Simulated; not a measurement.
## SrPb2N2: what the settings do to the optical spectrum

Settings are changed, step by step, from a base run on SrPb2N2.

Main program and level: unnamed code; DFT, PBE, plane-wave PAW, default files, scalar-relativistic, independent-particle optical response without local fields.

Report form: the programs' logs are mostly left out.

## 1. The structure

The cell holds 5 atoms: 2 Pb, 1 Sr and 2 N. Its edges and angles: a = 3.582 Å, b = 3.582 Å, c = 35.415 Å, α = 90.0°, β = 90.0°, γ = 120.0°. It derives from SrPb2N2. One layer cut from layered SrPb2N2. Vacuum lies along c. The height across the vacuum is the one that the program set for its solve, not the one typed.

As a file:

```
Pb Sr N
1.0
     3.58243    0.00000    0.00000
    -1.79121    3.10247    0.00000
     0.00000    0.00000   35.41472
Pb Sr N
2 1 2
Direct
  0.00000 0.00000 0.22589
  0.33333 0.66667 0.38988
  0.66667 0.33333 0.30789
  0.00000 0.00000 0.35404
  0.33333 0.66667 0.26173
```

## 2. Relaxation

The structure was built or cut out here, so it is relaxed before any spectrum is computed.

This step: DFT, PBE, plane-wave PAW, default files, scalar-relativistic, relaxation.

Input file input.yaml:

```yaml
crystal:
  lattice:
    - [3.58242795, 0.0, 0.0]
    - [-1.79121398, 3.10247361, 0.0]
    - [0.0, 0.0, 21.80736046]
  atoms:
    - { symbol: Pb, position: [0.0, 0.0, 0.36684862] }
    - { symbol: Pb, position: [0.33333333, 0.66666667, 0.63315138] }
    - { symbol: Sr, position: [0.66666667, 0.33333333, 0.5] }
    - { symbol: "N", position: [0.0, 0.0, 0.5749532] }
    - { symbol: "N", position: [0.33333333, 0.66666667, 0.4250468] }
  periodic: [true, true, false]
kpoints:
  mp_grid: { grid: [9, 9, 1] }
scf:
  occupations: { method: fermi_dirac, width: 0.05 }
hamiltonian:
  xc: pbe
  pseudopotentials: { kind: paw }
output:
  forces: true
  stress: true
relax:
  f_tol: 0.02
  max_steps: 50
  cell: {}
```

The run is started by

```console
$ dft run input.yaml --threads 4 --pin off --max-ram 8192MiB --backend cpu --events-out ev --progress --plain --runs-dir out
```

The job ended after 17 s (4 threads of Arm Neoverse V2, shared host; peak memory 0.76 GiB).

With the open boundary the program solves in a cell lengthened to 35.4 Å along the normal; volumes below are of that cell.

Relaxation path:

```
step  energy less that of the first step (eV)  largest force component (eV/Å)  volume (Å³)
   1                                   0.0000                          0.2241       393.61
   2                                   0.0182                          0.4582       395.96
   3                                  -0.0067                          0.0123       397.59
  4*                                  -0.0079                          0.0122       397.59
   5                                  -0.0079                          0.0049       397.89
  6*                                  -0.0080                          0.0048       397.89
```

Relaxation steps marked * repeat the geometry before them on a plane-wave basis chosen anew for their cell, so energy and pressure can jump there. Relaxation step 2 was tried and not accepted.

The run keeps the 12 symmetry operations that it works with, so distortions that break them were not tested.

| cell as run | before | after | change |
| --- | --- | --- | --- |
| a (Å) | 3.582 | 3.602 | +0.5 % |
| b (Å) | 3.582 | 3.602 | +0.5 % |

The atoms that moved most (Å, along periodic axes as changes of fractional coordinates times the final cell, across vacuum about the mean position):

```csv
atom,dx,dy,dz,length
Pb2,0.000,0.000,0.011,0.011
Pb1,0.000,0.000,-0.011,0.011
N4,0.000,0.000,-0.007,0.007
N5,0.000,0.000,0.007,0.007
```

Final coordinates:

```xyz
5
Lattice="3.6018 0.0000 0.0000 -1.8009 3.1193 0.0000 0.0000 0.0000 35.4147" Properties=species:S:1:pos:R:3
Pb    0.0000    0.0000    7.9888
Pb    0.0000    2.0795   13.8186
Sr    1.8009    1.0398   10.9037
N     0.0000    0.0000   12.5312
N     0.0000    2.0795    9.2761
```

The relaxation ends with a largest force component of 0.0048 eV/Å.

## 3. Spectrum

The spectrum is a sum over vertical transitions between filled and empty bands at the fixed density, so many empty bands are needed.

This step: DFT, PBE, plane-wave PAW, default files, scalar-relativistic, independent-particle optical response without local fields.

Input file input.yaml:

```yaml
crystal:
  lattice:
    - [3.6018423509, 2.9e-09, 0.0]
    - [-1.800921178, 3.1192869749, 0.0]
    - [0.0, 0.0, 20.83]
  atoms:
    - { symbol: Pb, position: [0.0, 0.0, 0.3600634226] }
    - { symbol: Pb, position: [0.3333333333, 0.6666666667, 0.6399365774] }
    - { symbol: Sr, position: [0.6666666667, 0.3333333333, 0.5] }
    - { symbol: "N", position: [0.0, 0.0, 0.5781350055] }
    - { symbol: "N", position: [0.3333333333, 0.6666666667, 0.4218649945] }
kpoints:
  mp_grid: { grid: [9, 9, 1] }
scf:
  occupations: { method: fixed }
hamiltonian:
  xc: pbe
  pseudopotentials: { kind: paw }
output:
  optics:
    e_range: [0, 15]
    de: 0.05
    sigma: 0.15
    nscf_kmesh: { grid: [12, 12, 1] }
    bands: { spectra_wanted_up_to: 15 }
```

The job ended after 32 s (4 threads; peak memory 1.1 GiB; 2 min of CPU time).

Read-outs, printed or worked out from the files:

* static polarisability along x: 7.373 Å
* onset (0.5 % absorbance, or the direct gap if higher): 1.618 eV
* strongest absorbance peak: 3.313 eV
* peak absorbance: 25.68 %
* least direct gap on the mesh: 1.371 eV
* bands summed: 85
* spectra valid up to: 21.31 eV
* program's estimate of the k-sum error in Im epsilon: 0.12 %
* electrons in the f-sum: 32.51

The absorbance of the free sheet, E ∥ x or y has structure finer than the step of the table below, so its rows give means over 0.5 eV, whole bins alone (the curve runs from 0 to 15 eV). Peaks (eV: height): 3.30: 25.7, 4.60: 23.1, 6.35: 19.0, 9.50: 11.2.

The absorbance of the free sheet, E ∥ x or y by photon energy; means over each step:

```csv
photon energy (eV),"absorbance of the free sheet, E ∥ x or y (%)"
1.0,0
1.5,0.337
2.0,3.16
2.5,7.64
3.0,18.1
3.5,23.2
4.0,19.3
4.5,21.9
5.0,17.4
5.5,14.4
6.0,15.3
6.5,16.8
7.0,11.2
7.5,8.03
8.0,6.63
8.5,5.59
9.0,7.50
9.5,10.7
10.0,6.29
10.5,5.77
11.0,6.64
11.5,5.59
12.0,5.35
12.5,4.92
13.0,6.24
13.5,5.26
14.0,4.41
14.5,4.08
```

## 4. Coarser mesh, 6×6×1

The spectrum is a sum over the zone, so the mesh is the first thing to converge.

Changes to input.yaml since step 3:

```diff
@@ -23,3 +23,3 @@
     sigma: 0.15
-    nscf_kmesh: { grid: [12, 12, 1] }
+    nscf_kmesh: { grid: [6, 6, 1] }
     bands: { spectra_wanted_up_to: 15 }
```

Elapsed: 16 s, on 4 threads; peak memory 0.92 GiB.

This step gave:

```
static polarisability along x                       : 7.374 Å
strongest absorbance peak                           : 3.314 eV
spectra valid up to                                 : 21.33 eV
program's estimate of the k-sum error in Im epsilon : 0.13 %
electrons in the f-sum                              : 32.56
```

The absorbance of the free sheet has structure finer than the step of the table below, so its rows give means over 0.5 eV, whole bins alone (the curve runs from 0 to 15 eV). Peaks (eV: height): base run 3.30: 25.7, 4.60: 23.1, 6.35: 19.0, 9.50: 11.2; coarser mesh, 6×6×1 3.30: 25.7, 4.60: 23.1, 6.35: 19.0, 9.50: 11.2.

The runs together. Table of absorbance of the free sheet by photon energy; means over each step:

```csv
photon energy (eV),base run (%),"coarser mesh, 6×6×1 (%)"
1.0,0,0
1.5,0.337,0.337
2.0,3.16,3.16
2.5,7.64,7.63
3.0,18.1,18.1
3.5,23.2,23.2
4.0,19.3,19.3
4.5,21.9,21.9
5.0,17.4,17.4
5.5,14.4,14.4
6.0,15.3,15.3
6.5,16.8,16.9
7.0,11.2,11.2
7.5,8.03,8.04
8.0,6.63,6.63
8.5,5.59,5.59
9.0,7.50,7.50
9.5,10.7,10.7
10.0,6.29,6.29
10.5,5.77,5.77
11.0,6.64,6.65
11.5,5.59,5.59
12.0,5.35,5.35
12.5,4.92,4.92
13.0,6.24,6.24
13.5,5.26,5.26
14.0,4.41,4.42
14.5,4.08,4.08
```

The static polarisability stays at 7.37 Å, the least direct gap stays at 1.37 eV, the onset stays at 1.62 eV and the strongest peak stays at 3.31 eV, in 50 % of the base run's time.

## 5. Functional LDA

Another local or semilocal functional on the same cell shows how much of the result is the choice of functional.

This step: DFT, LDA, plane-wave PAW, default files, scalar-relativistic, independent-particle optical response without local fields.

Changes to input.yaml since step 4:

```diff
@@ -16,3 +16,3 @@
 hamiltonian:
-  xc: pbe
+  xc: lda
   pseudopotentials: { kind: paw }
@@ -23,3 +23,3 @@
     sigma: 0.15
-    nscf_kmesh: { grid: [6, 6, 1] }
+    nscf_kmesh: { grid: [12, 12, 1] }
     bands: { spectra_wanted_up_to: 15 }
```

It took 32 s on 4 threads; peak memory 1.1 GiB; 2 min of CPU time.

Numbers from this step:

* static polarisability along x: 7.598 Å
* onset (0.5 % absorbance, or the direct gap if higher): 1.593 eV
* strongest absorbance peak: 3.267 eV
* peak absorbance: 26.41 %
* least direct gap on the mesh: 1.341 eV
* bands summed: 84
* spectra valid up to: 21.31 eV
* program's estimate of the k-sum error in Im epsilon: 0.12 %
* electrons in the f-sum: 32.41

The absorbance of the free sheet has structure finer than the step of the table below, so its rows give means over 0.5 eV, whole bins alone (the curve runs from 0 to 15 eV). Peaks (eV: height): base run 3.30: 25.7, 4.60: 23.1, 6.35: 19.0, 9.50: 11.2; functional LDA 3.25: 26.4, 4.55: 23.3, 6.35: 19.8, 9.55: 11.5.

The runs together. Absorbance of the free sheet against photon energy; means over each step:

```csv
photon energy (eV),base run (%),functional LDA (%)
1.0,0,0
1.5,0.337,0.436
2.0,3.16,3.41
2.5,7.64,8.20
3.0,18.1,19.4
3.5,23.2,23.0
4.0,19.3,19.9
4.5,21.9,21.8
5.0,17.4,17.1
5.5,14.4,14.2
6.0,15.3,15.9
6.5,16.8,16.6
7.0,11.2,10.6
7.5,8.03,7.54
8.0,6.63,6.46
8.5,5.59,5.51
9.0,7.50,7.22
9.5,10.7,10.9
10.0,6.29,6.42
10.5,5.77,5.48
11.0,6.64,6.63
11.5,5.59,5.72
12.0,5.35,5.21
12.5,4.92,5.14
13.0,6.24,6.26
13.5,5.26,5.23
14.0,4.41,4.49
14.5,4.08,4.10
```

The static polarisability goes from 7.37 to 7.60 Å, the least direct gap goes from 1.37 to 1.34 eV, the onset goes from 1.62 to 1.59 eV and the strongest peak goes from 3.31 to 3.27 eV, at about the same cost.

## 6. Another setting tried

In this try the input is made faulty on purpose, to show what that does.

This step: DFT, PBE, plane-wave PAW, default files, scalar-relativistic, independent-particle optical response without local fields.

Changes to input.yaml since step 5:

```diff
@@ -15,4 +15,6 @@
   occupations: { method: fixed }
+  n_extra_bands: 1
+  max_iter: 60
 hamiltonian:
-  xc: lda
+  xc: pbe
   pseudopotentials: { kind: paw }
@@ -24,2 +26,2 @@
     nscf_kmesh: { grid: [12, 12, 1] }
-    bands: { spectra_wanted_up_to: 15 }
+    bands: scf
```

It took 14 s on 4 threads; peak memory 0.8 GiB; 53 s of CPU time.

The run finished. A setting was moved off its sound value on purpose, so it serves as a test and not as the result.

The fault put into the input: too few empty bands for the window (output.optics.bands = "scf" and scf.n_extra_bands = 1).

The cure is to go back to the base run's input.

## 7. Open boundary along the normal

A sheet's results per area should not hang on the cell's height; this step tests that.

Changes to input.yaml since step 6:

```diff
@@ -11,2 +11,3 @@
     - { symbol: "N", position: [0.3333333333, 0.6666666667, 0.4218649945] }
+  periodic: [true, true, false]
 kpoints:
@@ -15,4 +16,2 @@
   occupations: { method: fixed }
-  n_extra_bands: 1
-  max_iter: 60
 hamiltonian:
@@ -26,2 +25,2 @@
     nscf_kmesh: { grid: [12, 12, 1] }
-    bands: scf
+    bands: { spectra_wanted_up_to: 15 }
```

Run time: 69 s. Hardware: 4 threads; peak memory 1.6 GiB.

Read-outs, printed or worked out from the files:

| Quantity | Value |
| --- | --- |
| static polarisability along x | 7.373 Å |
| onset (0.5 % absorbance, or the direct gap if higher) | 1.618 eV |
| strongest absorbance peak | 3.313 eV |
| peak absorbance | 25.68 % |
| least direct gap on the mesh | 1.371 eV |
| bands summed | 108 |
| spectra valid up to | 22.20 eV |
| electrons in the f-sum | 33.44 |

The runs together. Absorbance of the free sheet against photon energy; read off at these points:

| photon energy (eV) | base run (%) | open boundary along the normal (%) |
| --- | --- | --- |
| 1.250 | 5.9e-5 | 5.9e-5 |
| 1.500 | 0.0584 | 0.0581 |
| 1.750 | 1.69 | 1.69 |
| 2.000 | 3.21 | 3.21 |
| 2.250 | 4.59 | 4.59 |
| 2.500 | 8.06 | 8.06 |
| 2.750 | 9.95 | 9.96 |
| 3.000 | 18.2 | 18.2 |
| 3.250 | 25.6 | 25.6 |
| 3.300 | 25.7 | 25.7 |
| 3.500 | 24.0 | 24.0 |
| 3.750 | 18.6 | 18.6 |
| 4.000 | 19.0 | 19.0 |
| 4.250 | 21.3 | 21.3 |
| 4.500 | 22.6 | 22.5 |
| 4.600 | 23.1 | 23.0 |
| 4.750 | 20.7 | 20.7 |
| 5.000 | 16.5 | 16.6 |
| 5.250 | 16.6 | 16.7 |
| 5.500 | 13.8 | 13.9 |
| 5.750 | 13.7 | 13.8 |
| 6.000 | 15.1 | 14.4 |
| 6.250 | 17.8 | 17.9 |
| 6.350 | 19.0 | 18.4 |
| 6.500 | 17.6 | 17.7 |
| 6.750 | 13.2 | 13.8 |
| 7.000 | 11.1 | 10.8 |
| 7.250 | 9.50 | 9.70 |
| 7.500 | 8.19 | 8.14 |
| 7.750 | 6.31 | 6.22 |
| 8.000 | 6.50 | 6.62 |
| 8.250 | 7.10 | 7.03 |
| 8.500 | 5.22 | 5.23 |
| 8.750 | 5.26 | 5.29 |
| 9.000 | 7.10 | 7.05 |
| 9.250 | 10.4 | 10.0 |
| 9.500 | 11.2 | 11.3 |
| 9.550 | 11.2 | 11.4 |
| 9.750 | 9.09 | 9.07 |
| 10.000 | 5.90 | 6.44 |
| 10.250 | 4.97 | 5.38 |
| 10.500 | 5.55 | 5.55 |
| 10.750 | 7.17 | 6.41 |
| 10.800 | 7.26 | 6.47 |
| 11.000 | 6.68 | 6.73 |
| 11.250 | 5.79 | 6.03 |
| 11.500 | 5.77 | 5.50 |
| 11.750 | 5.06 | 5.30 |
| 12.000 | 5.53 | 5.16 |
| 12.250 | 5.15 | 5.29 |
| 12.500 | 4.78 | 5.04 |
| 12.750 | 5.35 | 5.40 |
| 13.000 | 6.80 | 6.92 |
| 13.250 | 5.91 | 5.71 |
| 13.500 | 5.32 | 5.42 |
| 13.750 | 4.39 | 4.14 |
| 14.000 | 4.34 | 4.15 |
| 14.250 | 4.57 | 4.61 |
| 14.500 | 3.89 | 4.18 |
| 14.750 | 4.10 | 4.31 |
| 15.000 | 4.28 | 4.31 |

The static polarisability stays at 7.37 Å, the least direct gap stays at 1.37 eV, the onset stays at 1.62 eV and the strongest peak stays at 3.31 eV, at 2.2 times the base run's time.

## 8. Spin-orbit coupling

Does spin-orbit coupling matter here? It needs spinor wave functions, so it costs several times more.

This step: DFT, PBE, plane-wave PAW, default files, with spin-orbit coupling, independent-particle optical response without local fields.

Changes to input.yaml since step 7:

```diff
@@ -11,3 +11,2 @@
     - { symbol: "N", position: [0.3333333333, 0.6666666667, 0.4218649945] }
-  periodic: [true, true, false]
 kpoints:
@@ -18,3 +17,6 @@
   xc: pbe
-  pseudopotentials: { kind: paw }
+  pseudopotentials: { kind: paw_fr }
+magnetization:
+  noncollinear: true
+  spin_orbit: true
 output:
```

The job ended after 6.4 min (4 threads; peak memory 2.5 GiB; 24 min of CPU time).

This step gave:

| Property | Result |
| --- | --- |
| static polarisability along x | 7.516 Å |
| onset (0.5 % absorbance, or the direct gap if higher) | 1.557 eV |
| strongest absorbance peak | 3.154 eV |
| peak absorbance | 25.85 % |
| least direct gap on the mesh | 1.297 eV |
| bands summed | 167 |
| spectra valid up to | 21.22 eV |
| program's estimate of the k-sum error in Im epsilon | 0.08 % |
| electrons in the f-sum | 32.01 |

The absorbance of the free sheet has structure finer than the step of the table below, so its rows give means over 0.5 eV, whole bins alone (the curve runs from 0 to 15 eV). Peaks (eV: height): base run 3.30: 25.7, 4.60: 23.1, 6.35: 19.0, 9.50: 11.2; spin-orbit coupling 3.15: 25.8, 9.05: 10.1.

The runs together. Absorbance of the free sheet against photon energy; means over each step:

```csv
photon energy (eV),base run (%),spin-orbit coupling (%)
0.5,0,0
1.0,0,0.0115
1.5,0.337,0.569
2.0,3.16,3.60
2.5,7.64,8.85
3.0,18.1,20.2
3.5,23.2,20.5
4.0,19.3,20.6
4.5,21.9,18.7
5.0,17.4,17.6
5.5,14.4,16.0
6.0,15.3,13.9
6.5,16.8,13.9
7.0,11.2,11.8
7.5,8.03,8.70
8.0,6.63,6.46
8.5,5.59,6.79
9.0,7.50,9.24
9.5,10.7,9.42
10.0,6.29,5.95
10.5,5.77,5.57
11.0,6.64,6.27
11.5,5.59,5.73
12.0,5.35,5.46
12.5,4.92,5.29
13.0,6.24,5.95
13.5,5.26,5.10
14.0,4.41,4.67
14.5,4.08,4.35
```

The static polarisability goes from 7.37 to 7.52 Å, the least direct gap goes from 1.37 to 1.30 eV, the onset goes from 1.62 to 1.56 eV and the strongest peak goes from 3.31 to 3.15 eV, at 12 times the base run's time.

## 9. The ladder

Missteps, static runs and runs along another axis are left out of this table.

Times are for 4 threads of Arm Neoverse V2, shared host. The runs compared:

```
no.                             run  static polarisability along x (Å)  least direct gap on the mesh (eV)  strongest absorbance peak (eV)  onset (0.5 % absorbance, or the direct gap if higher) (eV)     time  memory (GiB)
  1                        spectrum                              7.373                              1.371                           3.313                                                       1.618     32 s           1.1
  2             coarser mesh, 6×6×1                              7.374                              1.371                           3.314                                                       1.618     16 s          0.92
  3                  functional LDA                              7.598                              1.341                           3.267                                                       1.593     32 s           1.1
  4  open boundary along the normal                              7.373                              1.371                           3.313                                                       1.618     69 s           1.6
  5             spin-orbit coupling                              7.516                              1.297                           3.154                                                       1.557  6.4 min           2.5
```

## 10. Results

```json
{
 "static polarisability along x": "7.37 Å",
 "onset (0.5 % absorbance, or the direct gap if higher)": "1.62 eV",
 "strongest absorbance peak": "3.31 eV",
 "peak absorbance": "25.7 %"
}
```

**Reading.** The static polarisability, missteps apart, moves most in “functional LDA” (+3 %) and “spin-orbit coupling” (+2 %). It changes by under 1 % in “coarser mesh, 6×6×1” and “open boundary along the normal”. In the base run the highest peak of the absorbance is 25.7 % of normally incident light, at 3.31 eV (E ∥ x, up to 15 eV). Across the runs of step 9 the static polarisability along x runs from 7.37 Å (open boundary along the normal) to 7.60 Å (functional LDA), while the wall time spans a factor of 24. Excitons and phonon-assisted transitions are missing, and so are local fields; PBE gaps are as a rule too small, which pulls the onset down and the polarisability up, while the missing spin-orbit coupling works the other way with such heavy atoms. In the base run ε includes the program's bounded estimate of what the bands above those summed add. Spin-orbit coupling is left out of the base run although heavy atoms are present. In the base run the cell is 20.8 Å high, and the in-plane polarisability is (ε − 1) times that height over 4π; a run in another cell uses its own height.

[Logs are printed without paths, hosts, clocks, repeated set-up lines and the standing remarks that a program may print on its own settings, such as how far it seeks lower states.]

[Hosts, paths, dates, database ids (printed as entryN), source tags and the programs' standing remarks are cut or masked in the printed files.]
